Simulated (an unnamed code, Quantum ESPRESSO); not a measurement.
## SmP (Fm-3m): zone-centre phonons

Wanted: the vibrations of SmP (Fm-3m) at Γ, by two programs.

Main program and level: Quantum ESPRESSO 7.5; DFT PBEsol, scalar-relativistic, plane waves, PseudoDojo norm-conserving, 4f in core pseudopotentials.

This is a report of a sequence of runs, with most program output left out.

## Step 1: Starting point

Symmetry: Fm-3m, No. 225, cubic system. Conventional cell: a = 5.760 Å, b = 5.760 Å, c = 5.760 Å, α = 90.00°, β = 90.00°, γ = 90.00°. Nearest to Sm lie 6 P at 2.88 Å. Nearest to P lie 6 Sm at 2.88 Å. Farther neighbours are not listed.

As a file:

```
CELL_PARAMETERS angstrom
-2.88000 0.00000 2.88000
0.00000 2.88000 2.88000
-2.88000 2.88000 0.00000
ATOMIC_POSITIONS crystal
Sm 0.00000 0.00000 0.00000
P 0.50000 0.50000 0.50000
```

## Step 2: A probe with smearing

Before anything dear is run, a loose run with smearing shows whether this is a metal and how far the cell is from rest.

Input file probe.in:

```
&control
   calculation = 'scf'
   prefix = 'x'
   outdir = './tmp'
   pseudo_dir = './pseudo'
   tprnfor = .true.
   tstress = .true.
   verbosity = 'high'
/
&system
   ibrav = 2
   celldm(1) = 10.88482248
   nat = 2
   ntyp = 2
   ecutwfc = 42.0
   input_dft = 'pbesol'
   occupations = 'smearing'
   smearing = 'gaussian'
   degauss = 0.01
/
&electrons
   conv_thr = 1.0d-07
   mixing_beta = 0.7
   electron_maxstep = 100
/
ATOMIC_SPECIES
 Sm    150.3600  Sm.upf
 P      30.9738  P.upf
ATOMIC_POSITIONS crystal
 Sm     0.000000000   0.000000000   0.000000000
 P      0.500000000   0.500000000   0.500000000
K_POINTS automatic
 6 6 6 0 0 0
```

Run with:

```bash
> OMP_NUM_THREADS=1 mpirun -n 2 pw.x -nk 2 -in probe.in > probe.out
```

This step gave:

* volume per atom: 23.89 Å³
* pressure: -2.171 GPa
* gap on the k-mesh: 0 eV

No gap opens on this mesh, so smearing is kept; the start stands at -2.2 GPa.

## Step 3: Relaxing the cell and atoms

The harmonic expansion starts where the forces on the atoms vanish, and stress shifts the frequencies, so cell and atoms are relaxed with tight thresholds.

Input file relax.in:

```
&control
   calculation = 'vc-relax'
   prefix = 'x'
   outdir = './tmp'
   pseudo_dir = './pseudo'
   tprnfor = .true.
   tstress = .true.
   forc_conv_thr = 2.0d-05
   etot_conv_thr = 1.0d-07
   nstep = 40
/
&system
   ibrav = 2
   celldm(1) = 10.88482248
   nat = 2
   ntyp = 2
   ecutwfc = 42.0
   input_dft = 'pbesol'
   occupations = 'smearing'
   smearing = 'mv'
   degauss = 0.02
/
&electrons
   conv_thr = 1.0d-11
   mixing_beta = 0.7
   electron_maxstep = 100
/
&ions
/
&cell
   press_conv_thr = 0.1
/
ATOMIC_SPECIES
 Sm    150.3600  Sm.upf
 P      30.9738  P.upf
ATOMIC_POSITIONS crystal
 Sm     0.000000000   0.000000000   0.000000000
 P      0.500000000   0.500000000   0.500000000
K_POINTS automatic
 10 10 10 0 0 0
```

Run with:

```bash
> OMP_NUM_THREADS=1 mpirun -n 2 pw.x -nk 2 -in relax.in > relax.out
```

Relaxation path:

| step | energy less that of the first step (eV) | largest force (eV/Å) | pressure (GPa) | volume (Å³) |
| --- | --- | --- | --- | --- |
| 1 | 0.0000 | 0.0000 | -2.17 | 47.78 |
| 2 | -0.0056 | 0.0000 | -1.23 | 47.25 |
| 3 | -0.0081 | 0.0000 | 0.04 | 46.58 |
| 4 | -0.0081 | 0.0000 | 0.00 | 46.60 |
| 5 | -0.0081 | 0.0000 | 0.00 | 46.60 |
| 6 | -0.0057 | 0.0000 | -0.08 | 46.60 |

```csv
"conventional cell, symmetrised",before,after,change
a (Å),5.760,5.712,-0.8 %
b (Å),5.760,5.712,-0.8 %
c (Å),5.760,5.712,-0.8 %
volume (Å³/atom),23.89,23.30,-2.5 %
```

Final coordinates:

```
CELL_PARAMETERS angstrom
-2.85623 0.00000 2.85623
0.00000 2.85623 2.85623
-2.85623 2.85623 0.00000
ATOMIC_POSITIONS crystal
Sm 0.00000 0.00000 0.00000
P 0.50000 0.50000 0.50000
```

The last row of the table of steps is pw.x's closing run on a basis chosen anew for the final cell, so its energy can jump.

Read from the output:

```yaml
volume_per_atom: 23.30 Å³
pressure: -0.08200 GPa
```

The volume changes by -2.5 % from the cell with which this run began.

## Step 4: Ground state

The response is built on this ground state, so it is converged far tighter than an energy would need. Smearing stays on, as the first look found no gap above 0.3 eV.

Input file scf.in:

```
&control
   calculation = 'scf'
   prefix = 'x'
   outdir = './tmp'
   pseudo_dir = './pseudo'
   tprnfor = .true.
   tstress = .true.
/
&system
   ibrav = 2
   celldm(1) = 10.79498275
   nat = 2
   ntyp = 2
   ecutwfc = 42.0
   input_dft = 'pbesol'
   occupations = 'smearing'
   smearing = 'mv'
   degauss = 0.02
/
&electrons
   conv_thr = 1.0d-12
   mixing_beta = 0.7
   electron_maxstep = 100
/
ATOMIC_SPECIES
 Sm    150.3600  Sm.upf
 P      30.9738  P.upf
ATOMIC_POSITIONS crystal
 Sm     0.000000000   0.000000000   0.000000000
 P      0.500000000   0.500000000   0.500000000
K_POINTS automatic
 12 12 12 0 0 0
```

Run with:

```bash
> OMP_NUM_THREADS=1 mpirun -n 2 pw.x -nk 2 -in scf.in > scf.out
```

Numbers from this step:

| Quantity | Value |
| --- | --- |
| pressure | -0.09600 GPa |

The cell stands at -0.096 GPa, close enough for phonons.

## Step 5: Linear response at Γ

At q = 0 one unit cell holds all displacements; symmetry groups them into irreducible representations that are solved one by one. With smeared occupations no response to a homogeneous field can be asked.

Input file ph.in:

```
phonons
&inputph
   prefix = 'x'
   outdir = './tmp'
   fildyn = 'g.dyn'
   tr2_ph = 1.0d-18
   alpha_mix(1) = 0.4
   nmix_ph = 8
/
0.000000000 0.000000000 0.000000000
```

Run with:

```bash
> OMP_NUM_THREADS=1 mpirun -n 2 ph.x -nk 2 -in ph.in > ph.out
```

Numbers from this step:

| Item | Value |
| --- | --- |
| largest acoustic frequency at the zone centre before the sum rule | -5.94 cm⁻¹ |
| highest optical zone-centre mode (no LO-TO term) | 227.2 cm⁻¹ |
| lowest optical zone-centre mode | 227.2 cm⁻¹ |

Optical modes; normalised displacements of the dynamical-matrix file. The modes at Γ (shares of kinetic energy by element, %):

| mode | frequency (cm⁻¹) | symmetry | Sm % | P % |
| --- | --- | --- | --- | --- |
| 1 | 227.2 | T1u | 17 | 83 |
| 2 | 227.2 | T1u | 17 | 83 |
| 3 | 227.2 | T1u | 17 | 83 |

Displacements in mode 3 (227.2 cm⁻¹), the largest set to 1:
```
Sm1  0.10 -0.21 -0.06
P2  -0.48  1.00  0.31
```

The acoustic modes at Γ come out as far as 5.9 cm⁻¹ from zero, where they should vanish, a small numerical error.

## Step 6: Zone-centre analysis

A rigid shift of the crystal must cost nothing, but grids and finite bases break this; the acoustic sum rule is imposed before the matrix is diagonalised again.

Input file dynmat.in:

```
&input
   fildyn = 'g.dyn'
   asr = 'simple'
/
```

Run with:

```bash
> dynmat.x -in dynmat.in > dynmat.out
```

Numbers from this step:

```yaml
highest_optical_zone_centre_mode_no_lo_to_term: 227.4 cm⁻¹
lowest_optical_zone_centre_mode: 227.4 cm⁻¹
```

Zone-centre frequencies as printed; negative means imaginary. Modes:

| mode | frequency (cm⁻¹) |
| --- | --- |
| 1 | 0 |
| 2 | 0 |
| 3 | 0 |
| 4 | 227.4 |
| 5 | 227.4 |
| 6 | 227.4 |

The rule moves no optical mode by more than 0.3 cm⁻¹.

## Step 7: Sum rules set otherwise (asr crystal)

The rule can be imposed in more than one way; the choices should agree where the raw error is small.

Input file dynmat.in:

```
&input
   fildyn = 'g.dyn'
   asr = 'crystal'
/
```

Run with:

```bash
> dynmat.x -in dynmat.in > dynmat.out
```

Read from the output:

| Item | Value |
| --- | --- |
| highest optical zone-centre mode (no LO-TO term) | 227.3 cm⁻¹ |
| lowest optical zone-centre mode | 227.3 cm⁻¹ |

Zone-centre frequencies as printed; negative means imaginary. Modes:

```csv
mode,frequency (cm⁻¹)
1,0
2,0
3,0
4,227.3
5,227.3
6,227.3
```

Against the first rule no mode moves by more than 0.2 cm⁻¹.

## Step 8: Sum rules set otherwise: a sum rule for molecules or wires on a crystal

This rule also removes rotations, which suits molecules and not a crystal; it is tried to see the harm.

Input file dynmat.in:

```
&input
   fildyn = 'g.dyn'
   asr = 'zero-dim'
/
```

Run with:

```bash
> dynmat.x -in dynmat.in > dynmat.out
```

The program raised no error, yet the settings are not those of a careful run.

The fault: a sum rule for molecules or wires on a crystal; 2 optical modes are projected out to zero frequency, as if they were rotations.

For a crystal the rule has to be 'simple' or 'crystal'.

Zone-centre frequencies as printed; negative means imaginary. Modes:

```
mode  frequency (cm⁻¹)
   1                 0
   2                 0
   3                 0
   4                 0
   5                 0
   6             227.3
```

## Step 9: A second program

A second program on the same cell, potentials, cutoff and meshes tests the implementation of the phonon response, not its convergence. Its k mesh is centred on Γ.

This step: DFT PBEsol, scalar-relativistic, plane waves, norm-conserving pseudopotentials, 4f in core (unnamed code).

Input file input.yaml:

```yaml
crystal:
  lattice:
    - [-2.856229431, 0.0, 2.856229431]
    - [0.0, 2.856229431, 2.856229431]
    - [-2.856229431, 2.856229431, 0.0]
  atoms:
    - { symbol: Sm, position: [0.0, 0.0, 0.0] }
    - { symbol: P, position: [0.5, 0.5, 0.5] }
kpoints:
  mp_grid: { grid: [12, 12, 12] }
hamiltonian:
  xc: pbesol
  pseudopotentials:
    kind: nc
    paw: { Sm: "pseudopotentials/pbe/nc/lanthanide_3plus/Sm.nc.paw" }
    accuracy: standard
scf:
  occupations: { method: cold, width: 0.27211 }
output:
  eigenvalues: true
basis:
  ecutwfc: 571.439
phonons:
  method: dfpt
```

Run with:

```bash
> dft run input.yaml --threads 2 --pin off --max-ram 4096MiB --backend cpu --events-out ev --progress --plain --runs-dir out
```

Run time: 21 s. Hardware: 2 threads; peak memory 0.69 GiB; 29 s of CPU time.

Read from the output:

```
sum-rule residual before enforcement             : 1.38e-5 eV/Å²
highest optical zone-centre mode (no LO-TO term) : 227.4 cm⁻¹
lowest optical zone-centre mode                  : 227.4 cm⁻¹
```

## Step 10: Side by side: QE PseudoDojo and the unnamed code, PseudoDojo

Numbers from this step:

* root-mean-square difference: 0.01 cm⁻¹
* largest difference: 0.01 cm⁻¹

Frequencies side by side, by row:

```
q (reciprocal lattice)  mode  QE PseudoDojo (cm⁻¹)  unnamed, PseudoDojo (cm⁻¹)
                 0 0 0     1                     0                          0
                 0 0 0     2                     0                          0
                 0 0 0     3                     0                          0
                 0 0 0     4                 227.4                      227.4
                 0 0 0     5                 227.4                      227.4
                 0 0 0     6                 227.4                      227.4
```

At the zone centre the largest difference (acoustic modes at Γ apart) is 0.004 % of the highest mode.

## Step 11: Summary of results

```
space group after relaxation                                           : Fm-3m
volume per atom                                                        : 23.3 Å³
highest optical zone-centre mode (no LO-TO term)                       : 227.4 cm⁻¹
imaginary optical modes at the zone centre (no q mesh in this session) : none
largest difference from the unnamed code, PseudoDojo                             : 0.01 cm⁻¹
```

At the PBEsol level the optical modes of SmP (Fm-3m) at the zone centre lie at 227 cm⁻¹. QE PseudoDojo and the unnamed code, PseudoDojo agree to 0.01 cm⁻¹ (0.004 % of the highest mode compared) on all solved modes but the acoustic ones at Γ, without the LO-TO term. These are harmonic frequencies at zero temperature: anharmonic shifts and linewidths and thermal expansion are left out. Spin-orbit coupling is left out, which can matter for the heavy elements here. In a metal the frequencies hang on the k mesh and the smearing, most of all near Kohn anomalies. The 4f electrons are frozen in the core as for a trivalent ion, in files made for PBE, so their moments and any magnetic order are left out. The relaxation ran at 42 Ry, under the 50 Ry recommended for these files; the stress of so short a basis can leave the cell about one per cent too small. The unnamed code warns that the cutoff lies 16 % under the one recommended for these files; agreement at one cutoff is not convergence.

[Host names and launcher messages were left out of these logs when they were recorded.]

[Logs are printed without paths, hosts, clocks, repeated set-up lines and the standing remarks that a program may print on its own settings, such as how far it seeks lower states.]

[Hosts, paths, dates, database ids (printed as entryN), source tags and the programs' standing remarks are cut or masked in the printed files.]
